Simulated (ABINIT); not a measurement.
# BeSe (F-43m): how ε∞ follows the gap

The empty bands of BeSe (F-43m) are shifted up rigidly by Δ, and ε∞ is computed for each shift.

The structure is cubic, space group F-43m (No. 216). Conventional cell: a = 5.070 Å, b = 5.070 Å, c = 5.070 Å, α = 90.00°, β = 90.00°, γ = 90.00°. Se on site c is surrounded by 4 Be at 2.20 Å. Be on site a has 4 Se at 2.20 Å as nearest neighbours.

Method: ABINIT 10.8.3, PBE, independent particles, k-mesh 11×11×11, Lorentzian half width 0.04 eV.

Launch of the response step: `optic optic.abi`. The series took 64 s in all, its band step included, on 4 threads of Intel(R) Xeon(R) Processor @ 2.70GHz, on a shared host.

```
Δ (eV)     ε∞
  0.00  6.434
  0.40  6.135
  0.80  5.868
  1.20  5.629
  1.60  5.413
  2.00      ?
```

With one effective transition at E₀ and fixed dipole strength, ε∞ − 1 = A/(E₀ + Δ), so 1/(ε∞ − 1) is linear in Δ.

Working, on the rows shown:

| x = Δ (eV) | y = 1/(ε∞ − 1) |
| --- | --- |
| 0 | 0.184026 |
| 0.4 | 0.194742 |
| 0.8 | 0.205423 |
| 1.2 | 0.216029 |
| 1.6 | 0.226603 |

Means: x̄ = 0.8, ȳ = 0.20536. Σ(x − x̄)(y − ȳ) = 0.04258, Σ(x − x̄)² = 1.6. Slope = 0.04258 / 1.6 = 0.02661; intercept = ȳ − slope · x̄ = 0.18408. Turned back into ε∞, the line misses the rows shown by at most 0.0015.

**Question.** Fill in the last column of the withheld row.

**Answer.** At x = 2 the line gives y = 0.2373, that is 5.214. The run gave 5.216, so the extrapolation is off by 0.0019, 0.2 % of the range in the table.

Refitted with all rows, the slope is 0.02657 and the intercept 0.1841. These give E₀ = intercept/slope = 6.9 eV. Over the first step ε∞ falls by 12 % per eV. The cell comes from an older database entry, whose edges can be off by a per cent or so. Excitons are left out and so are local fields; PBE gaps are as a rule too small. The values come from a sum over the points of one k-mesh and carry its error, which grows as the direct gap shrinks. Spin-orbit coupling is left out.

[Logs are printed without paths, hosts, clocks, repeated set-up lines and the standing remarks that a program may print on its own settings, such as how far it seeks lower states.]
